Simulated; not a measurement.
**Band gap of Al2ZnO4 (Gahnite) from density functionals to GW**

Wanted: a ladder of band gaps for Al2ZnO4 (Gahnite), from density functionals to G0W0.

Method: density functionals, hybrids and G0W0, plane waves, PAW.

## (1) Starting point

It takes space group Fd-3m (No. 227, cubic). Conventional cell: a = 8.085 Å, b = 8.085 Å, c = 8.085 Å, α = 90.00°, β = 90.00°, γ = 90.00°. Nearest to Al lie 6 O at 1.91 Å. Nearest to Zn lie 4 O at 1.95 Å. O has 3 Al at 1.91 Å and 1 Zn at 1.95 Å nearest. Farther neighbours and most contacts between anions are not listed.

Coordinates:

```cif
data_structure
_symmetry_space_group_name_H-M 'Fd-3m:1'
_symmetry_Int_Tables_number 227
_cell_length_a 8.0854
_cell_length_b 8.0854
_cell_length_c 8.0854
_cell_angle_alpha 90.000
_cell_angle_beta 90.000
_cell_angle_gamma 90.000
_cell_volume 528.57
loop_
_atom_site_label
_atom_site_type_symbol
_atom_site_symmetry_multiplicity
_atom_site_Wyckoff_symbol
_atom_site_fract_x
_atom_site_fract_y
_atom_site_fract_z
_atom_site_occupancy
Al1 Al 16 d 0.12500 0.62500 0.12500 1
Zn1 Zn 8 a 0.25000 0.25000 0.25000 1
O1 O 32 e 0.38940 0.38940 0.38940 1
```

The cell and positions come from the Crystallography Open Database and are kept as given unless a step says otherwise.

The logs state that the PAW files were generated under PBE.

## (2) LDA on the 6×6×6 mesh

Levels along a band path and on the mesh show where this functional puts the band edges.

This step: DFT, LDA, plane waves, PAW; PAW set soft_1.

File input.yaml:

```yaml
crystal:
  lattice:
    - [0.0, 4.0427, 4.0427]
    - [4.0427, 0.0, 4.0427]
    - [4.0427, 4.0427, 0.0]
  atoms:
    - { symbol: Al, position: [0.125, 0.125, 0.125] }
    - { symbol: Al, position: [0.625, 0.125, 0.125] }
    - { symbol: Al, position: [0.125, 0.125, 0.625] }
    - { symbol: Al, position: [0.125, 0.625, 0.125] }
    - { symbol: Zn, position: [0.75, 0.75, 0.75] }
    - { symbol: Zn, position: [0.5, 0.5, 0.5] }
    - { symbol: O, position: [0.8894, 0.8894, 0.8894] }
    - { symbol: O, position: [0.9182, 0.3606, 0.3606] }
    - { symbol: O, position: [0.8894, 0.8894, 0.3318] }
    - { symbol: O, position: [0.3606, 0.9182, 0.3606] }
    - { symbol: O, position: [0.3318, 0.8894, 0.8894] }
    - { symbol: O, position: [0.3606, 0.3606, 0.3606] }
    - { symbol: O, position: [0.8894, 0.3318, 0.8894] }
    - { symbol: O, position: [0.3606, 0.3606, 0.9182] }
kpoints:
  mp_grid: { grid: [6, 6, 6] }
  band_path:
    path:
      - [[0.0, 0.0, 0.0], [0.5, 0.0, 0.5], [0.625, 0.25, 0.625]]
      - [[0.375, 0.375, 0.75], [0.0, 0.0, 0.0], [0.5, 0.5, 0.5], [0.5, 0.25, 0.75], [0.5, 0.0, 0.5]]
    npoints: 10
hamiltonian:
  xc: lda
  pseudopotentials: { kind: paw, paw: { folder: soft_1 }, xc_functional: pbe }
scf:
  occupations: { method: fermi_dirac, width: 0.02 }
  n_extra_bands: 8
output:
  eigenvalues: true
  write_density: true
  write_potential: true
  elf: true
  volumetric_format: npy
```

On the command line:

```
> dft run input.yaml --threads 3 --pin off --max-ram 92160MiB --backend cuda --events-out ev --progress --plain --runs-dir out --devices 1 --max-vram 13GiB
```

Numbers of over 12 decimals in the logs are rounded to 6 here.

The log of the run:

```text
scf.n_extra_bands = 8 over 42 filled bands (N_el = 84.0): the run solves 50 bands
GPUs: using 1 of 1 available (devices: 1).
Engine: dft, x86_64-unknown-linux-gnu
Pseudopotentials: kind: paw
Pseudopotential: Al, paw, valence charge 3, recommended cutoff 420 eV (normal), soft_1/Al.paw
Pseudopotential: Zn, paw, valence charge 12, recommended cutoff 420 eV (normal), soft_1/Zn.paw
Pseudopotential: O, paw, valence charge 6, recommended cutoff 420 eV (normal), soft_1/O.paw
Functional definition: SPW92
  exchange = slater_x
  correlation = pw_c
device memory: the entry about to start is reckoned to put 3.6 GiB on a device that reports 33.7 GiB free (of which the cap on the GPU budget leaves the run 13.0 GiB)
GPU FFT provider: cuFFT
GPU libraries: cuBLAS 13.8.2, cuFFT 12.4.0, cuSOLVER 12.3.4
Crystal: 14 atoms, lattice volume = 132.143 Å³
Basis set: ecut = 420 eV, 2637 PW (Γ)
Bands: 50, of which v1, the nominal top of the filled ones, is band 42 counted from 1 (41 counted from 0)
Symmetry: 48 space group operations
Space group: Fd-3m (ITA 227), of the structure as read, at distance tolerance 5.1e-5 Å
k-points: 16 of 216
Non-local potential: Al, projectors of the file, l = 0: 2, l = 1: 2, l = 2: 1
Non-local potential: Zn, projectors of the file, l = 0: 2, l = 1: 2, l = 2: 3, l = 3: 1
Non-local potential: O, projectors of the file, l = 0: 2, l = 1: 2, l = 2: 1
PAW form: soft (Blöchl's): semilocal exchange-correlation on the pseudo side does not see the compensation charge
PAW frozen core: Al, regenerated for the run's functional, and the local potential with it (the file was generated under x = pbe(κ = 0.804, μ = 0.219515), c = pbe(β = 0.066725))
PAW frozen core: Zn, regenerated for the run's functional, and the local potential with it (the file was generated under x = pbe(κ = 0.804, μ = 0.219515), c = pbe(β = 0.066725))
PAW frozen core: O, regenerated for the run's functional, and the local potential with it (the file was generated under x = pbe(κ = 0.804, μ = 0.219515), c = pbe(β = 0.066725))
PAW one-centre angular grid: Al, 110 points (default); XC on 64 Gauss nodes
PAW one-centre angular grid: Zn, 590 points (default); XC on 64 Gauss nodes
PAW one-centre angular grid: O, 110 points (default); XC on 64 Gauss nodes
Initial density: superposition of atomic densities (chi_scale 0.1, normalization cell, long waves kept (reshape's long-wave potential 0.23 eV rms))
Initial wavefunctions: pseudopotential atomic-orbital guess
GPU buffer pool allocated for 64000 grid points (all kernels)
GPU transforms: local potential and band sums: pruned to the plane-wave sphere, on 40×40×40
Functional: x = slater, c = lda
SCF iter   1: F=—  HF=-13009.702249 eV  |F-HF|=—  |Δ(HF+E_count)|=         —  Δρ=1.23e-1  dr2=1.43e1  ethr=3.10e-3  ⟨swp⟩=10.1  Hψ=3925  notcnv=0
preconditioner: auto → Resta (q_TF=auto, 2.530 Å⁻¹)  ε∞=4.6  [insulator: Δε(μ)=4.737 eV  Ē_g=15.684 eV  σ=0.020 eV  W_gap=1.00  n_scr=26 (ndim 8)  ℏωp=29.6 eV  f_vac=0.000  D(μ)=0.00/eV (n_scr^D=0)  ε∞_Penn≈4.6]
SCF iter   2: F=—  HF=-13005.337637 eV  |F-HF|=—  |Δ(HF+E_count)|=    4.36e0  Δρ=3.52e-2  dr2=1.23e0  ethr=3.10e-3  ⟨swp⟩=3.4  Hψ=1777  notcnv=0  defer=46
SCF iter   3: F=—  HF=-13004.728995 eV  |F-HF|=—  |Δ(HF+E_count)|=   6.09e-1  Δρ=2.03e-2  dr2=4.41e-1  ethr=1.47e-3  ⟨swp⟩=2.1  Hψ=1542  notcnv=0  defer=45
SCF iter   4: F=—  HF=-13004.653574 eV  |F-HF|=—  |Δ(HF+E_count)|=   7.54e-2  Δρ=1.07e-2  dr2=6.70e-2  ethr=5.25e-4  ⟨swp⟩=3.0  Hψ=1599  notcnv=0  defer=47
SCF iter   5: F=—  HF=-13004.663277 eV  |F-HF|=—  |Δ(HF+E_count)|=   9.70e-3  Δρ=3.82e-3  dr2=8.52e-3  ethr=7.97e-5  ⟨swp⟩=3.0  Hψ=1458  notcnv=0  defer=47
SCF iter   6: F=—  HF=-13004.661139 eV  |F-HF|=—  |Δ(HF+E_count)|=   2.14e-3  Δρ=8.77e-4  dr2=4.60e-4  ethr=1.01e-5  ⟨swp⟩=2.1  Hψ=1421  notcnv=0  defer=47
SCF iter   7: F=—  HF=-13004.661308 eV  |F-HF|=—  |Δ(HF+E_count)|=   1.69e-4  Δρ=1.00e-4  dr2=9.63e-6  ethr=5.48e-7  ⟨swp⟩=2.0  Hψ=1294  notcnv=0  defer=47
SCF iter   8: F=—  HF=-13004.661319 eV  |F-HF|=—  |Δ(HF+E_count)|=   1.06e-5  Δρ=1.60e-5  dr2=3.53e-7  ethr=1.15e-8  ⟨swp⟩=2.0  Hψ=1385  notcnv=0  defer=47
SCF iter   9: F=-13004.661319 eV  HF=-13004.661319 eV  |F-HF|=1.83e-9  |Δ(HF+E_count)|=   4.05e-9  Δρ=2.55e-6  dr2=9.63e-9  ethr=1.19e-10  ⟨swp⟩=12.8  Hψ=2729  notcnv=0
SCF 1 converged in 9 iterations: F = -13004.661319 eV  dr2 = 9.63e-9
[...]
device memory: the entry about to start is reckoned to put 2.8 GiB on a device that reports 33.7 GiB free (of which the cap on the GPU budget leaves the run 13.0 GiB)
NSCF: frozen V_eff on 62 k-points
SCF converged after 9 iterations
Free energy (F): -13004.661319 eV
Harris-Foulkes:  -13004.661319 eV  (|F-HF|=1.83e-9)
Internal energy: -13004.661319 eV  (E = F + TS)
E sigma→0 (E₀):  -13004.661319 eV
Fermi energy:    9.130122 eV
--- Per-component energies (eV) ---
  E_band       = 109.493290
  E_kinetic    = 1763.104793
  E_local      = -6581.671097  (includes V_loc(G=0)·N_el)
  E_nonlocal   = 2128.796820
  E_hartree    = 2492.598831
  E_xc         = -878.196598
  E_vxc        = -958.481232  (∫ρ·V_xc dr)
  E_paw        = -6653.965980  (= ΣΔE_a)
  E_vpaw       = -1227.455609  (= ΣTr[D̂ρ^β])
  E_aug_tail   = 0.006221  (compensation charges beyond the density's cutoff)
  E_ewald      = -5279.446833
  E_core_change = 4.112525  (= ΣΔE_core)
  E_smearing   = -0.000000  (= −TS)
  E_closure    = 0.000000  (closes the sum)
  Σ components = -13004.661319   (vs F -13004.661319, Δ=0.00e0)
--- Band table (eV; the first three rows and the last of 16) ---
  k-point 0: bands = [... 38 lower, 6.5781, 7.0984, 7.0984, 7.0984, 11.1159, 14.2554, 14.7737, 14.7737, ... 4 higher]
  k-point 1: bands = [... 38 lower, 6.5652, 6.5865, 7.0649, 7.0649, 11.5818, 14.1609, 14.9890, 14.9890, ... 4 higher]
  k-point 2: bands = [... 38 lower, 6.5921, 6.5921, 6.9394, 6.9394, 12.4957, 13.8831, 15.2873, 15.4959, ... 4 higher]
  k-point 15: bands = [... 38 lower, 6.3782, 6.3782, 6.5292, 6.5292, 13.9651, 13.9651, 15.6388, 15.6388, ... 4 higher]
```

Run time: 3.4 s. Hardware: 1 × NVIDIA H100 80GB HBM3 (shared by 6 runs) with 3 threads of AMD EPYC 7R13 (Zen 3), shared host; peak memory 0.92 GiB; 6.1 s of CPU time.

Numbers from this step:

| Quantity | Value |
| --- | --- |
| filled bands | 42 |
| gap | 4.015 eV |
| valence top at | k = (0.075, 0.075, 0.150) |
| conduction bottom at | Γ |
| least direct gap | 4.017 eV |

Over mesh and path the gap is 4.015 eV, from k = (0.075, 0.075, 0.150) to k = Γ. The least direct gap found is 4.017 eV, at k = Γ. On the 6×6×6 mesh alone the same run gives 4.017 eV, so that mesh misses an edge of LDA: 4.017 − 4.015 = +0.002 eV.

## (3) r2SCAN on the 6×6×6 mesh

r2SCAN is a meta-GGA: it depends on the kinetic-energy density as well as on the density and its gradient.

This step: DFT, r2SCAN, plane waves, PAW; PAW set soft_1.

input.yaml, the sections that differ from step 2:

```yaml
kpoints:
  mp_grid: { grid: [6, 6, 6] }
  band_path:
    path:
      - [0.0, 0.0, 0.0]
      - [0.5, 0.0, 0.5]
      - [0.625, 0.25, 0.625]
      - [0.375, 0.375, 0.75]
      - [0.5, 0.5, 0.5]
      - [0.5, 0.25, 0.75]
      - [0.075, 0.075, 0.15]
    npoints: 1
hamiltonian:
  xc: r2scan
  pseudopotentials: { kind: paw, paw: { folder: soft_1 } }
scf:
  occupations: { method: fixed }
  n_extra_bands: 8
# crystal, output: as in step 2
```

The log of the run:

```text
[...]
GPUs: using 1 of 1 available (devices: 1).
[...]
GPU FFT provider: cuFFT
GPU libraries: cuBLAS 13.8.2, cuFFT 12.4.0, cuSOLVER 12.3.4
Crystal: 14 atoms, lattice volume = 132.143 Å³
Basis set: ecut = 500 eV, 3383 PW (Γ), exchange–correlation on 180×180×180 points (64 copies of the dense FFT grid, shifted against one another)
Bands: 50, of which v1, the nominal top of the filled ones, is band 42 counted from 1 (41 counted from 0)
Symmetry: 48 space group operations
[...]
k-points: 16 of 216
[...]
GPU buffer pool allocated for 91125 grid points (all kernels)
[...]
SCF iter   1: F=—  HF=-13385.032004 eV  |F-HF|=—  |Δ(HF+E_count)|=         —  Δρ=1.39e-1  dr2=1.81e1  dr2_τ=1.43e0  ethr=3.10e-3  ⟨swp⟩=5.4  Hψ=3066  notcnv=0  defer=91
[...]
SCF iter   9: F=-13381.455590 eV  HF=-13381.455590 eV  |F-HF|=6.80e-9  |Δ(HF+E_count)|=   3.54e-8  Δρ=3.51e-6  dr2=1.90e-8  dr2_τ=1.33e-9  ethr=1.19e-10  ⟨swp⟩=15.6  Hψ=4080  notcnv=0
SCF 1 converged in 9 iterations: F = -13381.455590 eV  dr2 = 1.90e-8
[...]
NSCF: frozen V_eff on 7 k-points
SCF converged after 9 iterations
Free energy (F): -13381.455590 eV
[...]
Internal energy: -13381.455590 eV  (E = F + TS)
E sigma→0 (E₀):  -13381.455590 eV
Fermi energy:    7.107455 eV
[...]
--- Band table (eV; the first three rows and the last of 16) ---
  k-point 0: bands = [... 38 lower, 6.6153, 7.1075, 7.1075, 7.1075, 11.8465, 15.2531, 15.7156, 15.7156, ... 4 higher]
  k-point 1: bands = [... 38 lower, 6.5972, 6.6160, 7.0722, 7.0722, 12.3057, 15.0872, 15.9235, 15.9235, ... 4 higher]
  k-point 2: bands = [... 38 lower, 6.6107, 6.6107, 6.9462, 6.9462, 13.2431, 14.7487, 16.3245, 16.4094, ... 4 higher]
  k-point 15: bands = [... 38 lower, 6.3870, 6.3870, 6.5320, 6.5320, 14.7623, 14.7623, 16.5437, 16.5437, ... 4 higher]
```

The job ended after 8.9 s (1 × NVIDIA H100 80GB HBM3 (shared by 6 runs) with 3 threads; peak memory 1.2 GiB).

This step gave:

```yaml
gap: 4.738 eV
valence_top_at: k = (0.075, 0.075, 0.150)
conduction_bottom_at: Γ
least_direct_gap: 4.739 eV
```

Over mesh and listed points the gap is 4.738 eV, from k = (0.075, 0.075, 0.150) to k = Γ, and equal within 1 meV to the least direct gap at k = Γ. r2SCAN against LDA: 4.738 − 4.015 = +0.723 eV. The runs also differ in plane-wave cutoff (420 eV and 500 eV), so how much of this comes from the functional alone is not known.

## (4) HSE06 on the 4×4×4 mesh

HSE06 mixes in a quarter of exact exchange at short range.

This step: DFT, HSE06, plane waves, PAW; PAW set soft_1.

input.yaml, as its differences from that of step 3:

```diff
@@ -21,3 +21,3 @@
 kpoints:
-  mp_grid: { grid: [6, 6, 6] }
+  mp_grid: { grid: [4, 4, 4] }
   band_path:
@@ -33,3 +33,3 @@
 hamiltonian:
-  xc: r2scan
+  xc: hse06
   pseudopotentials: { kind: paw, paw: { folder: soft_1 } }
@@ -40,5 +40 @@
   eigenvalues: true
-  write_density: true
-  write_potential: true
-  elf: true
-  volumetric_format: npy
```

The log of the run:

```text
[...]
GPUs: using 1 of 1 available (devices: 1).
[...]
davidson cushion auto → on  (no smearing: the cushion is to keep the highest requested band from converging to the state above it; pin scf.eigensolver.cushion to override)
[...]
GPU FFT provider: cuFFT
GPU libraries: cuBLAS 13.8.2, cuFFT 12.4.0, cuSOLVER 12.3.4
Crystal: 14 atoms, lattice volume = 132.143 Å³
Basis set: ecut = 420 eV, 2637 PW (Γ)
[...]
Fermi energy:    6.176587 eV
[...]
--- Band table (eV; the first three rows and the last of 8) ---
  k-point 0: bands = [... 38 lower, 5.6245, 6.1766, 6.1766, 6.1766, 12.1342, 15.7026, 15.9279, 15.9279, ... 4 higher]
  k-point 1: bands = [... 38 lower, 5.5999, 5.5999, 6.0908, 6.0908, 13.0686, 15.3080, 16.3988, 16.3988, ... 4 higher]
  k-point 2: bands = [... 38 lower, 5.7103, 5.7103, 5.8876, 5.8876, 14.3970, 14.6188, 16.6657, 17.0154, ... 4 higher]
  k-point 7: bands = [... 38 lower, 5.4784, 5.4784, 5.4901, 5.4901, 15.2355, 15.2355, 16.7772, 16.7772, ... 4 higher]
[key lines of the parts left out:]
Free energy (F): -13345.458827 eV
```

Elapsed: 35 s, on 1 × NVIDIA H100 80GB HBM3 (shared by 6 runs) with 3 threads; peak memory 1.5 GiB.

This step gave:

```
gap                     : 5.956 eV
valence top at          : k = (0.075, 0.075, 0.150)
conduction bottom at    : Γ
least direct gap        : 5.958 eV
exact-exchange fraction : 0.25
```

Over mesh and listed points the gap is 5.956 eV, from k = (0.075, 0.075, 0.150) to k = Γ. The least direct gap found is 5.958 eV, at k = Γ. On the 4×4×4 mesh alone the same run gives 5.958 eV, so that mesh misses an edge of HSE06: 5.958 − 5.956 = +0.002 eV. HSE06 against LDA: 5.956 − 4.015 = +1.941 eV. The runs also differ in mesh (6×6×6 and 4×4×4), so how much of this comes from the functional alone is not known.

## (5) PBE0 on the 4×4×4 mesh

PBE0 mixes in a quarter of exact exchange at all distances.

This step: DFT, PBE0, plane waves, PAW; PAW set soft_1.

input.yaml, as its differences from that of step 4:

```diff
@@ -33,3 +33,3 @@
 hamiltonian:
-  xc: hse06
+  xc: pbe0
   pseudopotentials: { kind: paw, paw: { folder: soft_1 } }
@@ -40 +40,5 @@
   eigenvalues: true
+  write_density: true
+  write_potential: true
+  elf: true
+  volumetric_format: npy
```

The log of the run:

```text
[...]
GPUs: using 1 of 1 available (devices: 1).
[...]
GPU FFT provider: cuFFT
GPU libraries: cuBLAS 13.8.2, cuFFT 12.4.0, cuSOLVER 12.3.4
Crystal: 14 atoms, lattice volume = 132.143 Å³
Basis set: ecut = 420 eV, 2637 PW (Γ)
Bands: 50, of which v1, the nominal top of the filled ones, is band 42 counted from 1 (41 counted from 0)
Symmetry: 48 space group operations
[...]
k-points: 8 of 64
[...]
Fermi energy:    5.780534 eV
[...]
--- Band table (eV; the first three rows and the last of 8) ---
  k-point 0: bands = [... 38 lower, 5.2207, 5.7805, 5.7805, 5.7805, 12.4699, 16.0668, 16.2782, 16.2782, ... 4 higher]
  k-point 1: bands = [... 38 lower, 5.1965, 5.1965, 5.6927, 5.6927, 13.4165, 15.6662, 16.7518, 16.7518, ... 4 higher]
  k-point 2: bands = [... 38 lower, 5.3080, 5.3080, 5.4865, 5.4865, 14.7595, 14.9732, 17.0365, 17.3698, ... 4 higher]
  k-point 7: bands = [... 38 lower, 5.0739, 5.0739, 5.0858, 5.0858, 15.6007, 15.6007, 17.1401, 17.1401, ... 4 higher]
[key lines of the parts left out:]
Free energy (F): -13347.010791 eV
```

Elapsed: 30 s, on 1 × NVIDIA H100 80GB HBM3 (shared by 6 runs) with 3 threads; peak memory 1.4 GiB.

Numbers from this step:

```yaml
gap: 6.688 eV
valence_top_at: k = (0.075, 0.075, 0.150)
conduction_bottom_at: Γ
least_direct_gap: 6.689 eV
exact_exchange_fraction: 0.25
```

Over mesh and listed points the gap is 6.688 eV, from k = (0.075, 0.075, 0.150) to k = Γ. The least direct gap found is 6.689 eV, at k = Γ. On the 4×4×4 mesh alone the same run gives 6.689 eV, so that mesh misses an edge of PBE0: 6.689 − 6.688 = +0.001 eV. PBE0 against HSE06: 6.688 − 5.956 = +0.732 eV, with the same mesh, files and cutoff, and both edges at the same k points.

## (6) G0W0@LDA, 4×4×4 mesh, 724 empty bands, screening to 180 eV, PAW set soft_1 files

G0W0 replaces the xc potential by a self-energy built once from the orbitals of the start. Levels are corrected in the window of bands that the input names, at points of the mesh.

This step: G0W0 on LDA, plane waves, PAW; PAW set soft_1.

input.yaml, as its differences from that of step 5:

```diff
@@ -22,23 +22,12 @@
   mp_grid: { grid: [4, 4, 4] }
-  band_path:
-    path:
-      - [0.0, 0.0, 0.0]
-      - [0.5, 0.0, 0.5]
-      - [0.625, 0.25, 0.625]
-      - [0.375, 0.375, 0.75]
-      - [0.5, 0.5, 0.5]
-      - [0.5, 0.25, 0.75]
-      - [0.075, 0.075, 0.15]
-    npoints: 1
 hamiltonian:
-  xc: pbe0
-  pseudopotentials: { kind: paw, paw: { folder: soft_1 } }
+  xc: lda
+  pseudopotentials: { kind: paw, paw: { folder: soft_1 }, xc_functional: pbe }
 scf:
   occupations: { method: fixed }
-  n_extra_bands: 8
-output:
-  eigenvalues: true
-  write_density: true
-  write_potential: true
-  elf: true
-  volumetric_format: npy
+gw:
+  n_empty_bands: 724
+  ecut_chi: 180.0
+  qp_bands: [v4, c4]
+  qp_kpoints: band_edges
+  screening: { model: contour_deformation }
```

The log of the run:

```text
GPUs: using 1 of 1 available (devices: 1).
[...]
GPU FFT provider: cuFFT
GPU libraries: cuBLAS 13.8.2, cuFFT 12.4.0, cuSOLVER 12.3.4
Crystal: 14 atoms, lattice volume = 132.143 Å³
Basis set: ecut = 420 eV, 2637 PW (Γ)
Bands: 56, of which v1, the nominal top of the filled ones, is band 42 counted from 1 (41 counted from 0)
Symmetry: 48 space group operations
[...]
k-points: 8 of 64
[...]
0    46     14.7737    -8.3429    -4.2070   -13.8506  0.8466    16.0865    16.0744  root
[...]
7    43     13.9891   -11.5097    -4.2929   -17.3824  0.8218    15.5884    15.5688  root
     7    44     13.9891   -11.5097    -4.2929   -17.3824  0.8218    15.5884    15.5688  root
     7    45     15.5665   -10.3309    -4.4088   -16.2053  0.8247    17.0514    17.0320  root
     7    46     15.5665   -10.3309    -4.4088   -16.2053  0.8247    17.0514    17.0320  root
[key lines of the parts left out:]
SCF converged after 9 iterations
Free energy (F): -13004.661173 eV
Fermi energy:    7.098481 eV
```

It took 36 s on 1 × NVIDIA H100 80GB HBM3 (shared by 6 runs) with 3 threads; peak memory 2.4 GiB.

Numbers from this step:

| Quantity | Value |
| --- | --- |
| bands summed | 766 |
| RPA ε∞ on this mesh (eigenvalues) | 3.363, 3.363, 3.363 |
| plane waves in the screening matrix | 725 |
| G0W0 gap over the corrected points | 6.590 eV |
| k of the valence top | 0, 0, 0 |
| k of the conduction bottom | 0, 0, 0 |
| starting gap on the mesh | 4.017 eV |
| Z at the valence top | 0.7904 |
| Z at the conduction bottom | 0.8383 |
| least direct G0W0 gap over the corrected points | 6.590 eV |

Over all 8 irreducible mesh points the G0W0 gap is 6.590 eV, direct, at k = Γ. The LDA gap of this run on the mesh is 4.017 eV. The two states that bound the G0W0 gap lie that far apart at the start, so the correction of the gap is 6.590 − 4.017 = +2.573 eV.

[end of part 1 of 2]

[Paths, hosts, dates, memory and timing lines, banners, echoed tables and standing remarks are left out of the program output.]

[Logs are printed without paths, hosts, clocks, repeated set-up lines and the standing remarks that a program may print on its own settings, such as how far it seeks lower states.]

[Runs of the session that timed out or met a known fault of the program may be left out.]

[Cells called generated may have been cut or substituted from an entry of the Crystallography Open Database or the Materials Project.]

[Hosts, paths, dates, database ids (printed as entryN), source tags and the programs' standing remarks are cut or masked in the printed files.]

[Where an RPA ε∞ is given, it is that of the G0W0 mesh and is not shown converged in it. Names of k-points follow the symmetry that the program found, which can be lower than the space group named. Band edges on a path are those of the sampled points; other points can move an edge, and change direct to indirect where valleys lie close.]

[Hybrid gaps are those of their k-mesh and are not shown converged in it.]
